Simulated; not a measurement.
# The hydrogen on a lattice site H_Br in Na3BrO (Pm-3m) at charge 0, part 2 of 2

Wanted: the geometry of H_Br at charge 0 in Na3BrO (Pm-3m), and the states that it brings. We take a cell of 60 host atoms with 1 Br taken out and 1 H put in.

Plane-wave PAW DFT, PBEsol; relaxation and single points of a defect supercell.

So far: Set-up; Geometry, PBEsol.

**3. Levels and charges at this geometry**

Level of this step: plane-wave PAW DFT, PBEsol; single point of a neutral defect supercell on the structure relaxed with PBEsol.

The relaxed structure is kept and the sampling changed to a 2×2×2 shifted mesh. This run also reports how far each state near the gap is spread.

The sampling is now a 2×2×2 shifted mesh.

Contents of q0.point/input.yaml:

```yaml
crystal:
  checkpoint: "../q0.relax.run"
  host: checkpoint
basis:
  ecutwfc: 420
  xc_grid: 2
hamiltonian:
  xc: pbesol
kpoints:
  mp_grid: { grid: [2, 2, 2], shift: [0.5, 0.5, 0.5] }
scf:
  occupations: { method: fermi_dirac, width: 0.01 }
  max_iter: 60
output:
  forces: true
  eigenvalues: true
  charged_corrections:
    epsilon: 3.26
    static_epsilon: 9.4
    defect_position: [0.666667, 0.666667, 0.5]
  eigenstates: { localisation: true }
  populations: true
  band_densities: [{ bands: [v1, v1] }, { bands: [c1, c1] }]
  write_density: true
  write_potential: true
  volumetric_format: npy
  elf: true
checkpoint:
  read: "../q0.relax.run"
  write: "../q0.point.run"
  compress: false
  write_wavefunctions: false
  write_every: 100000
```

On the command line:

```console
dft run input.yaml --threads 4 --pin off --max-ram 7536MiB --backend cpu --events-out ev --progress --plain --runs-dir out
```

Numbers of over 12 decimals in the logs are rounded to 6 here.

The program printed:

```text
[...]
crystal.checkpoint: the structure is that of <dir>, a `relax` run, at its step 11: its result, under pbesol at a charge of 0 e; 60 atoms read, 0 with a starting moment; crystal.structure_sha256 for this input is
[...]
Crystal: 60 atoms, lattice volume = 1124.429 Å³
Basis set: ecut = 420 eV, 22007 PW (Γ), exchange–correlation on 144×180×128 points (8 copies of the dense FFT grid, shifted against one another)
Bands: 297, of which v1, the nominal top of the filled ones, is band 237 counted from 1 (236 counted from 0)
Symmetry: 1 space group operations
[...]
k-points: 4 of 8 (time reversal used)
[...]
Stability of the state it starts from, as read at its close in the unpolarized treatment: not read negative (Ritz values of 1 − χ₀K, real part plus size of imaginary part, from 1.1 to 1.4, by its mixing steps under no symmetry)
[...]
iter 1 solved again at ethr=2.02e-7 eV; its pass at ethr=3.10e-3 eV (dr2=9.58e-4 eV) is discarded
[...]
SCF iter   6: F=-90027.382162 eV  HF=-90027.382162 eV  |F-HF|=1.72e-8  |Δ(HF+E_count)|=   1.68e-7  Δρ=2.17e-6  dr2=4.82e-8  ethr=2.11e-11  ⟨swp⟩=11.0  Hψ=8491  notcnv=0
SCF 1 converged in 6 iterations: F = -90027.382162 eV  dr2 = 4.82e-8
[...]
SCF converged after 6 iterations
Free energy (F): -90027.382162 eV
[...]
Internal energy: -90027.382162 eV  (E = F + TS)
E sigma→0 (E₀):  -90027.382162 eV
Fermi energy:    4.628760 eV
[...]
--- Forces (eV/Å), atoms counted from 1 ---
  atom   1  Na     0.00107845     0.00137971    -0.00042238
  atom   2  Na     0.00478322    -0.00012937    -0.00292034
  [... 21 atoms left out ...]
  atom  24  Na     0.00489543    -0.00074849     0.00387285
  [... 7 atoms left out ...]
  atom  32  Na     0.00063354    -0.00015034    -0.00504596
  [... 2 atoms left out ...]
  atom  35  Na     0.00246655     0.00723807    -0.00168359
  [... 11 atoms left out ...]
  atom  47  Na     0.00333701    -0.00250134     0.00597903
  atom  48  Na     0.00440744    -0.00475387    -0.00123728
  [... 1 atom left out ...]
  atom  50  Na     0.00057084    -0.00055242     0.00236303
  atom  51  Na    -0.00136795    -0.00138308    -0.00010957
  [... 1 atom left out ...]
  atom  53  Na    -0.00808693    -0.00769561     0.00182984
  atom  54  Na     0.00373453    -0.00044915    -0.00654246
  [... 2 atoms left out ...]
  atom  57  H     -0.00312082     0.00608849    -0.00364450
  [... 3 atoms left out ...]
  max |Σ_I F_I| component: 1.09e-4 eV/Å
--- Band table (eV) ---
[...]
[... further k-points left out ...]
--- Löwdin populations: 60 sites ---
  site symbol       q [e]
     0     Na      8.3375
     1     Na      8.3377
  [... 21 atoms left out ...]
    23     Na      8.3372
  [... 7 atoms left out ...]
    31     Na      8.3415
  [... 2 atoms left out ...]
    34     Na      8.3445
  [... 11 atoms left out ...]
    46     Na      8.3445
    47     Na      8.3365
  [... 1 atom left out ...]
    49     Na      8.3478
    50     Na      8.3355
  [... 1 atom left out ...]
    52     Na      8.3537
    53     Na      8.3400
  [... 2 atoms left out ...]
    56      H      1.4978
  [... 3 atoms left out ...]
  spilling = 0.004493 (of n_electrons = 474.000000)
--- Band densities, each state counted as filled ---
  window                                       electrons  max residual (eV)  cut levels
  bands: [v1, v1]                               2.000000             1.9e-9           0
  bands: [c1, c1]                               2.000000             4.5e-4           0
```

Elapsed: 58 s, on 4 threads of Intel Xeon 6975P-C (Granite Rapids), shared host; peak memory 5.4 GiB; 3.4 min of CPU time.

Reading the cycles: dr2 is the Hartree energy of the density residual (eV), the measure of convergence; HF is the Harris–Foulkes estimate of the energy, which meets the free energy F at convergence.

Under PBEsol at a 2×2×2 shifted mesh the largest force component on this structure is 0.01 eV/Å.

From eigenstates.tsv, first k-point; energies on the run's zero. The participation number counts the atoms that a state is spread over, of 60; bands count from 0.

```
spin  band  energy (eV)  occupation  participation  largest share on  share
both   231        3.168        2.00           12.7               O13   0.17
both   232        3.174        2.00           12.8               O59   0.14
both   233        3.201        2.00            7.6               O59   0.23
both   234        3.231        2.00           13.5               O28   0.12
both   235        3.244        2.00           11.3               O59   0.18
both   236        3.325        2.00            6.9               O59   0.24
both   237        6.097        0.00           56.5               H57   0.03
both   238        6.556        0.00           49.6               H57   0.04
both   239        6.886        0.00           38.2               H57   0.06
both   240        7.339        0.00           41.6              Na48   0.07
both   241        7.372        0.00           37.8               H57   0.07
```

Under PBEsol at the first k-point of a 2×2×2 shifted mesh, the highest filled state is spread over 7 of 60 atoms, and the lowest empty one, 2.77 eV above it, is spread over 56 of 60 atoms.

Löwdin populations of the atoms near the centre, and their excess over far atoms of the same element, which can also hold differences between inequivalent host sites (the log counts sites from 0):

```
atom  distance from the centre (Å)  electrons  excess
 H57                          0.50      1.498       -
Na50                          3.09      8.348   0.010
Na53                          3.09      8.354   0.016
Na35                          3.11      8.344   0.007
Na47                          3.11      8.344   0.007
Na32                          3.13      8.341   0.004
Na54                          3.18      8.340   0.002
Na24                          3.20      8.337   0.000
```

Smooth density of the highest filled band in the ab plane at fractional z = 0.500, through the centre, with atoms of Na and Br and H within 0.45 Å of it.

Ten steps, logarithmic in the rise over the least value, from '_' (0.00 Å⁻³) to '@' (0.27 Å⁻³), each cell a mean:
```
__________________________________________________________
__________________________________________________________
__________________________________________________________
__________________________________________________________
__________________________________............____________
______________________________..::--------::::..__________
____________________________..--==******++==::..__________
__________________________..::==##@@@@%%**==::..__________
__________________________..--++##@@@@##++--::..__________
__________________....____..--==******==--::..____________
____________________________::::------::..________________
______________________________........____________________
__________________________________________________________
__________________________________________________________
__________________________________________________________
__________________________________________________________
__________________________________________________________
__________________________________________________________
__________________________________________________________
__________________________________________________________
__________________________________________________________
__________________________________________________________
__________________________________________________________
__________________________________________________________
```
Columns run along a (10.2 Å), rows up along b (12.8 Å). Atoms in or near the plane, at fractional coordinates: Na at (0.00, 0.25), Na at (0.33, 0.08), Na at (0.67, 0.42), Br at (0.00, 0.00), Br at (0.33, 0.33), Br at (0.67, 0.17), Na at (0.01, 0.75), Na at (0.35, 0.59), Na at (0.67, 0.91), Br at (0.00, 0.50), Br at (0.33, 0.83), H at (0.62, 0.66).

Smooth density of the lowest empty band in the ab plane at fractional z = 0.500, through the centre, with atoms of Na and Br and H within 0.45 Å of it.

Values in units of 1e-2 Å⁻³, 13 rows by 16 columns, each cell a mean:
```
0.4 0.1 0.2 0.2 0.2 0.1 0.1 0.2 0.2 0.2 0.2 0.2 0.2 0.1 0.1 0.4
0.2 0.2 0.2 0.1 0.3 0.4 0.3 0.1 0.1 0.1 0.1 0.1 0.3 0.3 0.2 0.2
0.2 0.2 0.2 0.1 0.5 0.2 0.1 0.1 0.1 0.1 0.1 0.2 0.3 0.4 0.4 0.2
0.2 0.2 0.2 0.1 0.1 0.1 0.1 0.1 0.2 0.4 0.6 0.2 0.2 0.3 0.3 0.2
0.2 0.2 0.2 0.2 0.2 0.1 0.1 0.1 0.5 2.0 1.6 0.2 0.2 0.3 0.3 0.2
0.3 0.2 0.1 0.2 0.1 0.2 0.1 0.2 0.2 0.3 0.1 0.1 0.2 0.3 0.2 0.2
0.4 0.2 0.1 0.2 0.2 0.1 0.2 0.2 0.2 0.1 0.1 0.1 0.2 0.1 0.1 0.5
0.1 0.2 0.3 0.2 0.1 0.1 0.1 0.1 0.2 0.1 0.2 0.1 0.2 0.1 0.1 0.2
0.2 0.3 0.2 0.1 0.5 0.3 0.4 0.1 0.2 0.2 0.2 0.2 0.3 0.3 0.2 0.2
0.3 0.2 0.2 0.1 0.3 0.3 0.1 0.2 0.3 0.2 0.1 0.1 0.1 0.2 0.2 0.2
0.2 0.3 0.3 0.2 0.2 0.2 0.2 0.3 0.1 0.2 0.4 0.6 0.2 0.2 0.2 0.2
0.1 0.1 0.2 0.3 0.2 0.3 0.1 0.2 0.1 0.2 0.3 0.2 0.1 0.3 0.3 0.2
0.5 0.3 0.1 0.2 0.1 0.1 0.2 0.3 0.2 0.2 0.2 0.2 0.3 0.2 0.1 0.4
```
Columns run along a (10.2 Å), rows up along b (12.8 Å). Atoms in or near the plane, at fractional coordinates: Na at (0.00, 0.25), Na at (0.33, 0.08), Na at (0.67, 0.42), Br at (0.00, 0.00), Br at (0.33, 0.33), Br at (0.67, 0.17), Na at (0.01, 0.75), Na at (0.35, 0.59), Na at (0.67, 0.91), Br at (0.00, 0.50), Br at (0.33, 0.83), H at (0.62, 0.66).

Electrostatic potential energy in the ab plane at fractional z = 0.500, through the centre, with atoms of Na and Br and H within 0.45 Å of it. With pseudopotentials it is smooth inside the atoms' cores, unlike the true potential.

Ten even steps from '0' (-72 eV) to '9' (8 eV), each cell a mean:
```
03799999999999999987789999720
78999999999999999841179999976
99999999753489999732489999999
99999997200179999988999999999
67899996101589999999999999998
02799998768999999999999999973
36899999999999999999999999973
89999999999999999768999999998
99999999986789999779999999999
99999999720389999999999999999
34799999733799999999999999985
00599999989999999999999999830
03899999999999999987689999720
79999999999999999840169999976
99999999853589999742589999999
99999997200179999988999999999
77899996101489999999999999998
03899998767999999999999999972
36999999999999999974368999962
89999999999999999610038999988
99999999977799998400269999999
99999998510589999867899999999
44799998524799999999999999986
00599999889999999999999999840
```
Columns run along a (10.2 Å; values clipped at the 3rd and 97th percentile), rows up along b (12.8 Å). Atoms in or near the plane, at fractional coordinates: Na at (0.00, 0.25), Na at (0.33, 0.08), Na at (0.67, 0.42), Br at (0.00, 0.00), Br at (0.33, 0.33), Br at (0.67, 0.17), Na at (0.01, 0.75), Na at (0.35, 0.59), Na at (0.67, 0.91), Br at (0.00, 0.50), Br at (0.33, 0.83), H at (0.62, 0.66).

**4. Outcome**

| Quantity | Value |
| --- | --- |
| charge | 0 |
| total moment | none, the run has no spin polarisation |
| energy gained in the first finished relaxation of this state as set up | 0.28 eV, from the randomly displaced start |
| largest displacement from the ideal sites | 0.50 Å |
| neighbours of H57 | Na 2.61, Na 2.77, Na 2.89, Na 2.90, Na 3.02, Na 3.12 Å |
| move of H57 off its site | 0.50 Å |
| highest filled state at the first k-point | spread over 7 of 60 atoms |
| lowest empty state at the first k-point | 2.77 eV above it, spread over 56 of 60 atoms |

At charge 0 the cell relaxes by 0.28 eV from its start (a figure that depends in part on that start) in its first finished relaxation; after the last one (PBEsol) atoms stand up to 0.50 Å from the ideal sites; at the first k-point the highest filled state is spread over 7 of 60 atoms and the lowest empty one lies 2.77 eV above it. place-levels (PBEsol) holds charge 0 at 0 μB, and puts (+1/0) at 0.00 eV (with band filling) and (0/−1) at 1.99 eV (with band filling) above the valence top, with a gap of 1.94 eV. The energy fell by 0.278 eV from the randomly displaced start; against the sites as typed, H57 ends farthest off, by 0.50 Å, once the mean shift is taken out. Limits: PBEsol makes the gap too small and tends to spread out bound carriers.

[Logs are printed without paths, hosts, clocks, repeated set-up lines and the standing remarks that a program may print on its own settings, such as how far it seeks lower states.]

[Hosts, paths, dates, database ids (printed as entryN), source tags and the programs' standing remarks are cut or masked in the printed files.]

[A defect's name tells the site on which it was built; relaxed atoms can leave that site.]

[For some hosts the program warned that the k-mesh of the response run may be too coarse for force constants and the static dielectric constant; such warnings are not shown here.]
